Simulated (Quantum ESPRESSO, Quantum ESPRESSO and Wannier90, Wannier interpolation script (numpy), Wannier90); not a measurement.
# MnRh: intrinsic Hall effects

How large a transverse current does the Berry curvature of MnRh drive, and how does it follow the filling?

Calculated with Quantum ESPRESSO and Wannier90; PBE, plane waves, spinors with spin–orbit coupling; Wannier interpolation.

Most raw output is cut from this account.

## (1) The starting structure

Symmetry: P4/mmm, No. 123, tetragonal system. The conventional cell has a = 2.779 Å, b = 2.779 Å, c = 3.560 Å, α = 90.00°, β = 90.00°, γ = 90.00°. Mn has 8 Rh at 2.65 Å and 4 Mn at 2.78 Å nearest. Rh has 8 Mn at 2.65 Å and 4 Rh at 2.78 Å nearest. Farther neighbours are not listed.

The cell is taken from the Crystallography Open Database. 

## (2) The state with spin–orbit coupling

Without spin–orbit coupling the anomalous Hall conductivity of a collinear magnet vanishes, so the run uses two-component states. It also sets the energy scale for the windows of the Wannier step. With the coupling on, the direction of the moments lowers the symmetry and decides which components may be finite.

Starting order: parallel moments, majority spin along (0.00, 0.00, 1.00).

File scf.in:

```
&control
  calculation = 'scf', prefix = 'w', outdir = './tmp', pseudo_dir = './pseudo'
/
&system
  ibrav = 0, nat = 2, ntyp = 2
  ecutwfc = 82
  occupations = 'smearing', smearing = 'fd', degauss = 0.003675
  nbnd = 55
  noncolin = .true., lspinorb = .true.
  starting_magnetization(1) = 0.350, angle1(1) = 0.0000, angle2(1) = 0.0000
/
&electrons
  conv_thr = 1e-09, mixing_beta = 0.4, mixing_mode = 'plain', electron_maxstep = 100
/
CELL_PARAMETERS angstrom
 2.77892965 0.00000000 0.00000000
 0.00000000 2.77892965 0.00000000
 0.00000000 0.00000000 3.56000000
ATOMIC_SPECIES
 Mn 1.0 Mn.upf
 Rh 1.0 Rh.upf
ATOMIC_POSITIONS crystal
 Mn 0.00000000 0.00000000 0.00000000
 Rh 0.50000000 0.50000000 0.50000000
K_POINTS automatic
 8 8 6 0 0 0
```

Run with:

```console
$ OMP_NUM_THREADS=1 mpirun -n 4 pw.x -nk 4 -in scf.in > scf.out
```

Run time: 53 s. Hardware: 4 MPI ranks of Intel Xeon Platinum 8488C (Sapphire Rapids), shared host.

Read from the output:

| Item | Value |
| --- | --- |
| Fermi energy | 19.14 eV |
| magnetization | 0, 0, 3.6 μB |
| absolute magnetization | 3.73 μB |

Spin moment in the sphere by atom:

```csv
atom,x (μB),y (μB),z (μB),size
Mn1,0.00,0.00,3.37,3.37
Rh2,0.00,0.00,0.15,0.15
```

The run ends ferromagnetic, in the typed pattern.

## (3) Reference path

A path that lies mostly off the mesh serves as the test of the interpolation.

File bands.in:

```
&control
  calculation = 'bands', prefix = 'w', outdir = './tmp', pseudo_dir = './pseudo', verbosity = 'low'
/
&system
  ibrav = 0, nat = 2, ntyp = 2
  ecutwfc = 82
  occupations = 'smearing', smearing = 'fd', degauss = 0.003675
  nbnd = 55
  noncolin = .true., lspinorb = .true.
  starting_magnetization(1) = 0.350, angle1(1) = 0.0000, angle2(1) = 0.0000
/
&electrons
  conv_thr = 1e-09, mixing_beta = 0.4, mixing_mode = 'plain', electron_maxstep = 100, diago_full_acc = .true.
/
CELL_PARAMETERS angstrom
 2.77892965 0.00000000 0.00000000
 0.00000000 2.77892965 0.00000000
 0.00000000 0.00000000 3.56000000
ATOMIC_SPECIES
 Mn 1.0 Mn.upf
 Rh 1.0 Rh.upf
ATOMIC_POSITIONS crystal
 Mn 0.00000000 0.00000000 0.00000000
 Rh 0.50000000 0.50000000 0.50000000
K_POINTS crystal_b
6
 0.00000000 0.00000000 0.00000000 10
 0.00000000 0.50000000 0.00000000 10
 0.50000000 0.50000000 0.00000000 10
 0.00000000 0.00000000 0.00000000 10
 0.00000000 0.00000000 0.50000000 10
 0.00000000 0.50000000 0.50000000 10
```

Run with:

```console
$ OMP_NUM_THREADS=1 mpirun -n 4 pw.x -nk 4 -in bands.in > bands.out
```

Run time: 25 s. Hardware: 4 MPI ranks.

## (4) States on the Wannier mesh

This interface needs every point of a uniform mesh, without symmetry, and many empty states for the outer window.

File nscf.in:

```
&control
  calculation = 'nscf', prefix = 'w', outdir = './tmp', pseudo_dir = './pseudo', verbosity = 'low'
/
&system
  ibrav = 0, nat = 2, ntyp = 2
  ecutwfc = 82
  occupations = 'smearing', smearing = 'fd', degauss = 0.003675
  nbnd = 90
  noncolin = .true., lspinorb = .true.
  starting_magnetization(1) = 0.350, angle1(1) = 0.0000, angle2(1) = 0.0000
  nosym = .true., noinv = .true.
/
&electrons
  conv_thr = 1e-09, mixing_beta = 0.4, mixing_mode = 'plain', electron_maxstep = 100, diago_full_acc = .true.
/
CELL_PARAMETERS angstrom
 2.77892965 0.00000000 0.00000000
 0.00000000 2.77892965 0.00000000
 0.00000000 0.00000000 3.56000000
ATOMIC_SPECIES
 Mn 1.0 Mn.upf
 Rh 1.0 Rh.upf
ATOMIC_POSITIONS crystal
 Mn 0.00000000 0.00000000 0.00000000
 Rh 0.50000000 0.50000000 0.50000000
K_POINTS crystal
100
 0.0000000000 0.0000000000 0.0000000000 0.01000000
 0.0000000000 0.0000000000 0.2500000000 0.01000000
 0.0000000000 0.0000000000 0.5000000000 0.01000000
 ... (the rest of the uniform mesh)
```

Run with:

```console
$ OMP_NUM_THREADS=1 mpirun -n 4 pw.x -nk 4 -in nscf.in > nscf.out
```

The job ended after 94 s (4 MPI ranks).

## (5) Overlaps, projections and spin matrices

Overlaps between neighbouring points give spreads and the position operator; the spin matrices serve the spin current.

File pw2wan.in:

```
&inputpp
  outdir = './tmp', prefix = 'w', seedname = 'w'
  write_mmn = .true., write_amn = .true., write_spn = .true., spn_formatted = .true.
/
```

Run with:

```console
$ OMP_NUM_THREADS=1 mpirun -n 4 pw2wannier90.x -in pw2wan.in > pw2wannier90.out
```

The job ended after 23 s (4 MPI ranks; 91 s of CPU time).

## (6) Wannier90

The subspace is chosen for smoothness across the zone with the frozen states kept; with no localisation steps the functions are the projections of the trial orbitals on that subspace.

File w.win:

```
num_wann = 36
num_bands = 74
exclude_bands = 1-16
dis_win_max = 65.84
dis_froz_max = 22.14
dis_num_iter = 40
dis_conv_tol = 1e-7
dis_mix_ratio = 0.8
num_iter = 0
conv_tol = 1e-6
conv_window = 4
num_print_cycles = 50
guiding_centres = true
spinors = true
spn_formatted = true
write_u_matrices = true
begin projections
f=0.000000,0.000000,0.000000:s;p;d
f=0.500000,0.500000,0.500000:s;p;d
end projections
begin unit_cell_cart
ang
 2.77892965 0.00000000 0.00000000
 0.00000000 2.77892965 0.00000000
 0.00000000 0.00000000 3.56000000
end unit_cell_cart
begin atoms_frac
Mn 0.00000000 0.00000000 0.00000000
Rh 0.50000000 0.50000000 0.50000000
end atoms_frac
mp_grid = 5 5 4
begin kpoints
 0.0000000000 0.0000000000 0.0000000000
 0.0000000000 0.0000000000 0.2500000000
 0.0000000000 0.0000000000 0.5000000000
 ... (the rest of the uniform mesh)
end kpoints
```

Run with:

```console
$ OMP_NUM_THREADS=1 mpirun -n 4 wannier90.x w > wannier90.out
```

Wannier90's subspace iteration was stopped at its cap, which is common practice; the check of the interpolation is the first test of the model.

Read from the output:

| Item | Value |
| --- | --- |
| gauge-invariant spread | 23.91 Å² |
| diagonal spread | 3.17e-5 Å² |
| off-diagonal spread | 18.18 Å² |
| total spread | 42.09 Å² |

## (7) Check of the interpolation

Before any sum the model is held against the path.

File w.win:

```
(the same file with)
geninterp = true
```

Run with:

```console
$ OMP_NUM_THREADS=1 postw90.x w > geninterp.out
```

Wannier model against the run's bands. The electronic bands at the labelled points (eV, zero at the Fermi level; # counts the bands kept):

```csv
point,#13,#14,#15,#16,#17,#18,#19,#20
Γ,-0.97,-0.42,0.21,0.36,0.49,0.52,1.82,2.55
halfway,-1.36,-1.05,-0.87,-0.75,-0.02,0.56,0.59,1.79
X,-1.66,-1.54,-0.86,-0.85,-0.24,0.07,0.83,1.21
halfway,-0.85,-0.36,-0.21,0.04,1.47,1.59,1.80,1.85
M,0.53,0.84,1.05,1.82,1.89,2.06,2.26,2.46
halfway,-1.40,-1.36,-1.24,-0.73,0.46,0.95,1.24,1.33
Γ,-0.97,-0.42,0.21,0.36,0.49,0.52,1.82,2.55
halfway,-1.27,-0.38,-0.38,-0.16,0.02,0.06,1.05,1.27
Z,-1.34,-1.33,-1.29,-1.08,-0.82,-0.42,-0.22,-0.16
halfway,-1.43,-1.41,-1.22,-0.16,-0.02,0.03,0.11,0.56
R,-0.14,0.11,0.26,0.28,0.35,0.55,0.69,0.85
```

The same for DFT:

```csv
point,#13,#14,#15,#16,#17,#18,#19,#20
Γ,-0.97,-0.42,0.21,0.36,0.49,0.52,1.82,2.55
X,-1.66,-1.54,-0.86,-0.85,-0.24,0.07,0.66,1.21
M,0.54,0.81,1.04,1.74,1.82,1.91,2.17,2.36
Γ,-0.97,-0.42,0.21,0.36,0.49,0.52,1.82,2.55
Z,-1.34,-1.33,-1.29,-1.08,-0.82,-0.42,-0.22,-0.16
R,-0.17,0.11,0.24,0.26,0.35,0.47,0.62,0.85
```

Read from the output:

| Quantity | Value |
| --- | --- |
| miss along the path near the Fermi energy, r.m.s. | 0.0231 eV |
| miss along the path near the Fermi energy, largest | 0.1909 eV |

## (8) Hall conductivity by postw90

postw90 sums the same curvature point by point at zero temperature, here on a coarse mesh as a check of size and sign.

File w.win:

```
(the same file with)
berry = true
berry_task = ahc
berry_kmesh = 20 20 16
berry_curv_adpt_kmesh = 3
berry_curv_adpt_kmesh_thresh = 200
fermi_energy_min = 18.1381
fermi_energy_max = 20.1381
fermi_energy_step = 0.1
```

Run with:

```console
$ OMP_NUM_THREADS=1 mpirun -n 4 postw90.x w > ahc.out
```

T = 0 K, mesh [20, 20, 16]. Table of anomalous Hall conductivity by shift of the Fermi energy, zero at the Fermi energy typed for the model:

```csv
shift of the Fermi energy (eV),yz = zx (S/cm),xy (S/cm)
-1.000,39.6,106
-0.900,0,-174
-0.800,0,-581
-0.700,0,-493
-0.600,0,-1002
-0.500,0,-1219
-0.400,0,-801
-0.300,0,-907
-0.200,0,-536
-0.100,0,-1122
0.000,0,-1093
0.100,0,-961
0.200,0,-1059
0.300,0,-842
0.400,0,-698
0.500,0,-557
0.600,0,-302
0.700,0,-543
0.800,0,-510
0.900,0,-368
1.000,0,-227
```

The scan is centred on the Fermi energy typed for the model. At zero temperature and on this coarse mesh it is a rough check: at zero shift it gives (0, 0, -1093) S/cm, and the dense sum at 300 K, made further on, gives (0, 0, -1084).

## (9) Interpolation on dense meshes

Now the model is summed over the zone. Several meshes show the convergence; the finer ones use the symmetry of the state to skip equivalent points.

A script takes Wannier90's subspace and gauge as they are, with no iterations of its own, and reads the exact spin matrices. Pairs of states closer than 0.02 eV are damped in the spin and orbital sums (the key broadening serves the optics alone). Meshes are rounded to multiples of the Wannier mesh, and the results are averaged over the point group, which imposes its zeros and equalities. The key l_leaves_out drops the listed p shells from the orbital operator. Vectors are given as (σ_yz, σ_zx, σ_xy). The axis is that of the majority spin, which the programs print as a positive magnetization (up less down electrons); the magnetic moment of electrons points against their spin, so papers that count along it give the other sign.

File berry.in:

```
seed = w
model = wannier90
reduce_mesh = true
fermi_energy = 19.13813
temperature = 300
threads = 4
electrons = 16
moments = -0.000 0.000 3.372  0.000 0.000 0.147
meshes = 35 35 28  75 75 60  110 110 88
outer_window = 10.92 65.84
frozen_window = 10.92 22.14
l_leaves_out = 2 5  # p shells of the metals
broadening = 0.05
plane = -0.0 -0.5 -0.5  0 1 0  0 0 1
plane_points = 61
node_window = 0.2
node_mesh = 14
```

Run with:

```console
$ python berry.py berry.in
```

Elapsed: 2.5 min, on 4 threads; peak memory 0.45 GiB.

The model follows the run's bands within 1.5 eV of the Fermi energy to 23 meV r.m.s. and 191 meV at worst, inside the 50 and 400 meV that were set as limits.

On the meshes from coarse to fine the Hall conductivity along the spin axis at 300 K reads -1211, -1107 and -1084 S/cm. The last step changes it by about 2 %.

On the meshes from coarse to fine the spin Hall component z:xy at 300 K reads 507, 499 and 501 (hbar/e) S/cm. The last step changes it by under 1 %, so at the Fermi energy the sum has settled for this model.

T = 300 K, mesh [110, 110, 88]. Anomalous Hall conductivity, xy against shift of the Fermi energy, zero at the neutral filling:

```csv
shift of the Fermi energy (eV),"anomalous Hall conductivity, xy (S/cm)"
-1.50,1396
-1.35,1361
-1.20,442
-1.05,-55
-0.95,-436
-0.80,-492
-0.65,-1007
-0.50,-1241
-0.35,-1267
-0.20,-1143
-0.05,-1045
0.00,-1084
0.05,-962
0.20,-1157
0.35,-816
0.50,-486
0.65,-514
0.80,-694
0.95,-504
1.05,-401
1.20,-290
1.35,-136
1.50,-142
```

T = 300 K, mesh [110, 110, 88]. Spin Hall conductivity, z:xy against shift of the Fermi energy, zero at the neutral filling:

shift of the Fermi energy (eV), spin Hall conductivity, z:xy ((hbar/e) S/cm) and a bar from the least value:
```
    -1.50         11 ########
    -1.40         -1 ########
    -1.30       -122 ###
    -1.20        -22 #######
    -1.10        -33 ######
    -1.00       -177 
    -0.90       -184 
    -0.80        -97 ####
    -0.65        353 ######################
    -0.55        521 ##############################
    -0.45        507 #############################
    -0.35        454 ###########################
    -0.25        388 ########################
    -0.15        388 ########################
    -0.05        466 ###########################
     0.00        501 #############################
     0.05        530 ##############################
     0.15        533 ##############################
     0.25        447 ##########################
     0.35        385 ########################
     0.45        338 ######################
     0.55        228 #################
     0.65        178 ###############
     0.80        139 ##############
     0.90        198 ################
     1.00        155 ##############
     1.10        125 #############
     1.20        115 #############
     1.30        112 ############
     1.40        203 ################
     1.50        248 ##################
```

Sign(Ω) log10(1 + |Ω|/Å²), Ω along z of the filled states over k along [0.0, 1.0, 0.0] and k along [0.0, 0.0, 1.0].

Values, 12 rows by 16 columns, each cell a mean:
```
 0.51  1.24 -0.24 -0.76 -0.71  0.21  0.09 -0.21 -0.21  0.09  0.21 -0.71 -0.76 -0.24  1.24  0.51
 0.81  0.88 -0.27 -0.17 -0.15 -0.15 -0.08 -0.51 -0.51 -0.08 -0.15 -0.15 -0.17 -0.27  0.88  0.81
 0.77  1.00 -0.19 -0.08 -0.09 -0.16 -0.32 -0.31 -0.31 -0.32 -0.16 -0.09 -0.08 -0.19  1.00  0.77
 0.43 -0.52 -0.63 -0.08 -0.08 -0.05  0.13  0.46  0.46  0.13 -0.05 -0.08 -0.08 -0.63 -0.52  0.43
 0.12 -0.27 -0.37 -0.05  0.01  0.18  0.72  0.36  0.36  0.72  0.18  0.01 -0.05 -0.37 -0.27  0.12
-0.04 -0.22 -0.32 -0.02  0.14  0.42  0.96 -0.06 -0.06  0.96  0.42  0.14 -0.02 -0.32 -0.22 -0.04
-0.04 -0.22 -0.32 -0.02  0.14  0.42  0.96 -0.06 -0.06  0.96  0.42  0.14 -0.02 -0.32 -0.22 -0.04
 0.12 -0.27 -0.37 -0.05  0.01  0.18  0.72  0.36  0.36  0.72  0.18  0.01 -0.05 -0.37 -0.27  0.12
 0.43 -0.52 -0.63 -0.08 -0.08 -0.05  0.13  0.46  0.46  0.13 -0.05 -0.08 -0.08 -0.63 -0.52  0.43
 0.77  1.00 -0.19 -0.08 -0.09 -0.16 -0.32 -0.31 -0.31 -0.32 -0.16 -0.09 -0.08 -0.19  1.00  0.77
 0.81  0.88 -0.27 -0.17 -0.15 -0.15 -0.08 -0.51 -0.51 -0.08 -0.15 -0.15 -0.17 -0.27  0.88  0.81
 0.51  1.24 -0.24 -0.76 -0.71  0.21  0.09 -0.21 -0.21  0.09  0.21 -0.71 -0.76 -0.24  1.24  0.51
```
Columns: k along [0.0, 1.0, 0.0] from -0.5 to 0.5; rows upwards: k along [0.0, 0.0, 1.0] from -0.5 to 0.5.

Touching points found near the Fermi energy:

```csv
k1,k2,k3,lower band of the model,E - EF (eV),Chern number (0: line or unresolved)
0,0,-0.2803,17,-0.028,0
0.151,-0.4828,0.5,16,0.15,0
-0.4828,0.151,0.5,16,0.15,0
0,0,-0.4081,19,-0.18,1
-0.4188,-0.4188,-0.1178,13,-0.138,-1
0.4374,-0.4265,0,12,0.151,0
-0.4265,0.4374,0,12,0.151,0
0.0926,0,0.3199,17,0.043,0
0,0.0926,0.3199,17,0.043,0
-0.3777,-0.3777,0.3829,16,0.068,0
0,0,0.2803,17,-0.028,0
0.0332,0.4346,0.5,15,0.012,0
0.4346,0.0332,0.5,15,0.012,0
-0.4188,-0.4188,0.1178,13,-0.138,1
0.5,-0.5,0.0792,11,0.025,1
0.024,-0.0631,0,15,0.106,0
-0.0631,0.024,0,15,0.106,0
0,0,0.3709,18,-0.186,0
0,0,-0.3709,18,-0.186,0
0.3777,-0.3777,-0.3829,16,0.068,0
-0.3777,0.3777,-0.3829,16,0.068,0
-0.1517,-0.4839,0.5,16,0.151,0
-0.4839,-0.1517,0.5,16,0.151,0
-0.259,0.0055,0.5,17,0.018,0
0.0055,-0.259,0.5,17,0.018,0
0.2367,0.0972,0.3574,17,-0.113,0
0.0972,0.2367,0.3574,17,-0.113,0
-0.3541,-0.0948,-0.3202,16,0.016,-1
-0.0948,-0.3541,-0.3202,16,0.016,-1
0.0703,0.004,0,15,0.098,0
0.004,0.0703,0,15,0.098,0
0.443,-0.0448,-0.5,16,0.107,0
-0.0448,0.443,-0.5,16,0.107,0
-0.0948,-0.3541,0.3202,16,0.016,1
-0.3541,-0.0948,0.3202,16,0.016,1
-0.2367,0.0972,-0.3574,17,-0.113,0
0.0972,-0.2367,-0.3574,17,-0.113,0
0,0,-0.1213,15,0.152,1
0.2367,-0.0972,-0.3574,17,-0.113,0
-0.0972,0.2367,-0.3574,17,-0.113,0
```

## (10) Spin Hall conductivity by postw90

postw90 gives one component by its own formula, as a check of size and sign.

File w.win:

```
(the same file with)
berry = true
berry_task = shc
shc_method = qiao
berry_kmesh = 20 20 16
shc_alpha = 1
shc_beta = 2
shc_gamma = 3
kubo_adpt_smr = false
kubo_smr_fixed_en_width = 0.05
fermi_energy_min = 18.1381
fermi_energy_max = 20.1381
fermi_energy_step = 0.1
```

Run with:

```console
$ OMP_NUM_THREADS=1 mpirun -n 4 postw90.x w > shc.out
```

T = 0 K, mesh [20, 20, 16]. Spin Hall conductivity, z:xy against shift of the Fermi energy, zero at the Fermi energy typed for the model:

```csv
shift of the Fermi energy (eV),"spin Hall conductivity, z:xy ((hbar/e) S/cm)"
-1.000,-188
-0.900,-384
-0.800,-201
-0.700,90.7
-0.600,473
-0.500,707
-0.400,542
-0.300,415
-0.200,160
-0.100,707
0.000,1024
0.100,333
0.200,438
0.300,350
0.400,312
0.500,243
0.600,219
0.700,148
0.800,70.2
0.900,98.7
1.000,108
```

The scan is centred on the Fermi energy typed for the model. At zero temperature and on this coarse mesh it is a rough check: at zero shift it gives 1024, and the dense sum at 300 K gave 501 for this component. The two also damp close pairs of states differently (0.05 and 0.02 eV), which matters where spin–orbit splittings are that small.

## (11) A check by hand

The volume an atom is 13.75 Å³, and its cube root, d = 2.40 Å, serves as a length scale. One conductance quantum over that length gives (e²/h)/d = 3.874×10⁻⁵ S / 2.40×10⁻⁸ cm = 1614 S/cm. The computed -1084 S/cm is -0.67 of that. For a sample with a resistivity of 50 μΩ cm (σ = 2×10⁴ S/cm, a value assumed for the example) the Hall angle would be -1084/20000 = -5.4 %.

## (12) Outcome

| Property | Result |
| --- | --- |
| state | ferromagnetic |
| anomalous Hall conductivity at 300 K (yz, zx, xy) | 0, 0, -1084 S/cm |
| anomalous Nernst conductivity at 300 K | 0, 0, -0.14 A/(m K), in doubt |
| spin Hall conductivity z:xy (spin:current,field) at 300 K | 501 (hbar/e) S/cm |
| Wannier functions | 36, miss along the path 23 meV r.m.s. near the Fermi energy |

**Reading.** At 300 K the intrinsic Hall conductivity along the spin axis is -1084 S/cm. The spin Hall conductivity z:xy is 501 (hbar/e) S/cm, a sizeable value. Within ±1.0 eV this spin Hall component is largest in size, about 536, with the Fermi energy shifted by 0.10 eV, and it changes sign in that range; away from zero shift the mesh wasn't checked. In doubt: the Nernst value (not converged in the mesh; not checked against a second model). A shift of the Fermi energy by ±0.1 eV moves the largest component between -1084 and -744 S/cm. The curvature is concentrated in small spots (up to 4416 Å² on the map), which is why the sums need dense meshes. The search found 9 touching points with a Chern number within 0.2 eV of the Fermi energy; their charges sum to +3, so the list is not whole. In the results only the spin Hall component with the spin along the moments is given; where spin–orbit splittings are small, it also hangs on the damping of close pairs (0.02 eV here). Only the intrinsic part is computed; wherever there are carriers, scattering adds side-jump and skew parts of either sign. The typed magnetic state was kept; it was not shown to be the lowest, and a real sample may order otherwise.

[Logs and program files are shortened in this print: banners, set-up blocks, solver, clock and traceback lines can be left out without a mark of their own.]

[Logs are printed without paths, hosts, clocks, repeated set-up lines and the standing remarks that a program may print on its own settings, such as how far it seeks lower states.]

[Hosts, paths, dates, database ids (printed as entryN), source tags and the programs' standing remarks are cut or masked in the printed files.]

[Where a cell is said to come from a database of computed structures, the database is the Materials Project.]

[Lattice constants of own cells that a recipe calls measured were typed without a cited source.]

[This study's Quantum ESPRESSO runs used version 7.5.]
